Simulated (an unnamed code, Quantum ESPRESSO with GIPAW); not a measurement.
# Central line and first satellites of ¹⁷O in a cubic BaTiO₃ crystal at 1.4 T

In cubic BaTiO₃ each oxygen sits midway between two titanium atoms, and its field gradient is axial along the Ti–O–Ti line. Anyone assigning the ¹⁷O lines of a single crystal needs to know where they fall when that line is tilted from the magnetic field. At a low field it must also be asked whether perturbation theory is still good enough. Here the tilt is 60° and the field 1.4 T. The gradient is computed, from a starting structure taken from the Crystallography Open Database.

| quantity | symbol | value | unit | origin |
| --- | --- | --- | --- | --- |
| largest principal value of the field gradient (axial site, η = 0) | $V_{zz}$ | 2.919 | 10²¹ V/m² | computed [1] |
| quadrupole moment of ¹⁷O | $Q$ | −0.02558 | barn | tabulated nuclear quadrupole moment (Pyykkö's 2018 table) |
| nuclear spin of ¹⁷O, 5/2 | $I$ | 2.5 | – | tabulated |
| g factor of ¹⁷O | $g_N$ | −0.75752 | – | tabulated nuclear g factor |
| magnetic field | $B_0$ | 1.4 | T | chosen condition |
| angle between the gradient's axis and the field | $\theta$ | 60 | degrees | chosen condition |

[1] Computed: Quantum ESPRESSO with GIPAW, PBE, k mesh 7×7×7, field gradient with PAW reconstruction, scalar-relativistic, positions as given in the measured cell.

Constants: $h$ = 4.1357×10⁻¹⁵ eV s; $h$ = 6.6261×10⁻³⁴ J s; $\mu_N$ = 5.0508×10⁻²⁷ J/T; $\hbar$ = 1.0546×10⁻³⁴ J s.

## A student's solution, with one error

The coupling constant is $C_Q=eQV_{zz}/h$. With $h$ in eV s the charge $e$ drops out, and 1 barn is $10^{-28}$ m²:

$$|C_Q|=\frac{0.02558\times10^{-28}\times2.919\times10^{21}}{4.1357\times10^{-15}}\ \text{Hz}=1.805\ \text{MHz}$$

The quadrupole and Larmor frequencies are

$$\nu_Q=\frac{3|C_Q|}{2I(2I-1)}=\frac{3\times1.805}{2\times2.5\times4}=0.2707\ \text{MHz}$$

$$\nu_0=\frac{|g_N|\mu_NB_0}{h}=\frac{0.75752\times5.0508\times10^{-27}\times1.4}{6.6261\times10^{-34}}\ \text{Hz}=8.0840\ \text{MHz}$$

With $\cos^2\theta=0.2500$ the first satellites are separated by

$$\Delta\nu_{sat}=\nu_Q|3\cos^2\theta-1|=0.2707\times0.25=0.06767\ \text{MHz}$$

The central line moves only in second order:

$$\Delta\nu_{CT}=-\frac{1.805^2}{16\times8.0840}\times8.000\times0.75\times1.25\times10^3=-188.9\ \text{kHz}$$

## The size a second-order shift can have

The last line is wrong; the others stand. The formula is written for $\nu_Q$, but $C_Q$ was put in. For spin 5/2 the two differ by a factor 20/3, which the square turns into about 44.

The result could have been doubted without finding the slip. The expansion parameter is

$$\frac{\nu_Q}{\nu_0}=\frac{0.2707}{8.0840}=0.0335$$

A second-order shift is a number of order one times $\nu_Q^2/\nu_0$, here about 9 kHz. The student's shift is some twenty times that. It also exceeds the satellite separation, but this alone is a weaker warning, because the first-order separation vanishes at $3\cos^2\theta=1$ for any coupling.

## From the tilted gradient to the line shifts

The starting point is a Zeeman term and an axial quadrupole term, with the shielding of the nucleus left out:

$$\frac{H}{h}=-\nu_0I_z+\frac{\nu_Q}{6}\left[3I_{z'}^2-I(I+1)\right],\qquad I_{z'}=I_z\cos\theta+I_x\sin\theta$$

The negative $g_N$ of ¹⁷O and the sign of $C_Q$ only relabel the levels or reverse their order; the set of line frequencies is unchanged, so magnitudes suffice. Squaring $I_{z'}$ gives a diagonal part and two couplings:

$$V_{m,m}=\frac{\nu_Q}{12}(3\cos^2\theta-1)\left[3m^2-I(I+1)\right]$$

$$V_{m+1,m}=\frac{\nu_Q}{4}\sin\theta\cos\theta\,(2m+1)\sqrt{I(I+1)-m(m+1)}$$

$$V_{m+2,m}=\frac{\nu_Q}{8}\sin^2\theta\sqrt{[I(I+1)-m(m+1)][I(I+1)-(m+1)(m+2)]}$$

In first order only the diagonal part counts. It moves the line $m\leftrightarrow m-1$ by $\nu_Q(m-\tfrac12)(3\cos^2\theta-1)/2$ in magnitude, which is zero for the central line.

For $\nu_Q\ll\nu_0$ the couplings enter in second order, with energy denominators $\pm\nu_0$ and $\pm2\nu_0$:

$$\frac{E_m^{(2)}}{h}=\frac{\nu_Q^2\,m\sin^2\theta}{32\,\nu_0}\left\{4\cos^2\theta\,[4I(I+1)-8m^2-1]-\sin^2\theta\,[2I(I+1)-2m^2-1]\right\}$$

The central line is the difference between $m=-\tfrac12$ and $m=\tfrac12$:

$$\Delta\nu_{CT}=-\frac{\nu_Q^2}{16\nu_0}\left[I(I+1)-\tfrac34\right](1-\cos^2\theta)(9\cos^2\theta-1)$$

Reversing the sign of $\nu_0$ is the same as exchanging $m$ and $-m$. Energies of odd order are therefore even in $m$, and those of even order are odd in $m$. The third order thus cancels in the central line, whose next correction is of order $\nu_Q^4/\nu_0^3$. The second order moves both first satellites equally and cancels in their separation, whose next correction is of order $\nu_Q^3/\nu_0^2$.

## The lines at 60°

With $\nu_Q$ in its place,

$$\Delta\nu_{CT}=-\frac{0.2707^2}{16\times8.0840}\times8.000\times0.75\times1.25\times10^3=-4.249\ \text{kHz}$$

Relative to the Larmor frequency, in Hz per MHz, this is

$$\delta_{CT}=\frac{-4.249\times10^3}{8.0840}=-526\ \text{ppm}$$

The satellites' common shift follows from $E_m^{(2)}$. At this angle the value for $m=\tfrac32$ is 21/20 of that for $m=\tfrac12$, so the shift is one fortieth of the central line's, roughly −0.1 kHz. The satellites therefore lie about 34 kHz on either side of $\nu_0$, while the central line lies about 4 kHz below it.

| step | symbol | value | unit |
| --- | --- | --- | --- |
| quadrupole coupling constant, magnitude | $∣C_Q∣$ | 1.805 | MHz |
| quadrupole frequency | $\nu_Q$ | 0.2707 | MHz |
| Larmor frequency of the bare nucleus (a spectrometer's reference line lies lower by the shielding of its standard) | $\nu_0$ | 8.0840 | MHz |
| cos²θ | $\cos^2\theta$ | 0.2500 | – |
| separation of the two first satellites, first order | $\Delta\nu_{sat}$ | 0.06767 | MHz |
| second-order shift of the central transition | $\Delta\nu_{CT}$ | −4.249 | kHz |
| the same in ppm | $\delta_{CT}$ | −526 | ppm |
| expansion parameter | $\nu_Q/\nu_0$ | 0.0335 | – |

## How good the expansion is

The reference is the exact diagonalisation of the 6×6 matrix for $m=\tfrac52$ to $-\tfrac52$. Its elements are those above, with $-\nu_0m$ added on the diagonal, and the line frequencies are differences of neighbouring eigenvalues.

| quantity | estimate | reference | unit | estimate less reference |
| --- | --- | --- | --- | --- |
| shift of the central transition from ν₀ | −4.249 | −4.237 (a) | kHz | −0.012 (−0.3 %) |
| separation of the first satellites | 0.06767 | 0.06836 (a) | MHz | −6.9×10⁻⁴ (−1.0 %) |

(a) Exact diagonalisation of the 6×6 Zeeman-plus-quadrupole matrix with the same ν₀, ν_Q and θ.

Second order overstates the downward shift of the central line by 0.3 %. The square of the expansion parameter is about a thousandth, so a fourth-order term with a coefficient of a few accounts for the miss.

The first-order separation is 1.0 % too small. Its correction is only two powers of $\nu_Q/\nu_0$ higher as well, but at 60° the first-order term has shrunk to a quarter of $\nu_Q$, which makes the relative miss larger. At this tilt, then, perturbation theory is still good enough at 1.4 T. Close enough to $3\cos^2\theta=1$ the first-order separation becomes useless as an estimate at any finite field.

## What a spectrum of the crystal would show

The comparison tests the series, not the gradient, and the gradient is the larger doubt. A second PBE calculation, with other PAW data and a coarser k mesh, gives a gradient roughly 14 % smaller. That would reduce the first-order separation by the same fraction and the central shift by about a quarter.

The chemical shift moves all lines of one site alike. The quadrupole shift is therefore better read from the distance between the central line and the midpoint of its satellites than from $\nu_0$. The crystal also has oxygens with axes along the other two cube edges. Their values of $\cos^2\theta$ add up to 0.75 here, and they give lines of their own.

## The next calculation

The cubic phase exists only well above room temperature and has a soft polar mode, whereas the gradient used here is that of static nuclei at their mean positions. The next step is to average the gradient tensor over snapshots of the moving lattice.

Tilting of the local axis lowers the mean $V_{zz}$, by the same factor $(3\cos^2\alpha-1)/2$ for a tilt $\alpha$ that governs the first-order shift. This would bring the satellites closer together and make the central shift less negative. Titanium motion along the Ti–O–Ti line alters the gradient too and may work against this; that the tilting wins is a conjecture.

Wall times in the study that this comes from, which may hold more runs than are used here (BaTiO3, 5 atoms), on shared hosts:

| program | run | level | k-mesh | cutoff | hardware | wall time |
| --- | --- | --- | --- | --- | --- | --- |
| unnamed code | SCF and fields at the nuclei | PBE | 4×4×4 | 420 eV | 4 threads of AMD EPYC 9R45 (Zen 5) | 1.4 s |
| unnamed code | relaxation of atoms | PBE | 7×7×7 | 420 eV | 4 threads of AMD EPYC 9R45 (Zen 5) | 0.43 s |

Each time is that of one step. Some steps read the files of earlier runs, which need not all be listed here.

[This study's Quantum ESPRESSO runs used a patched development version (8.0dev).]
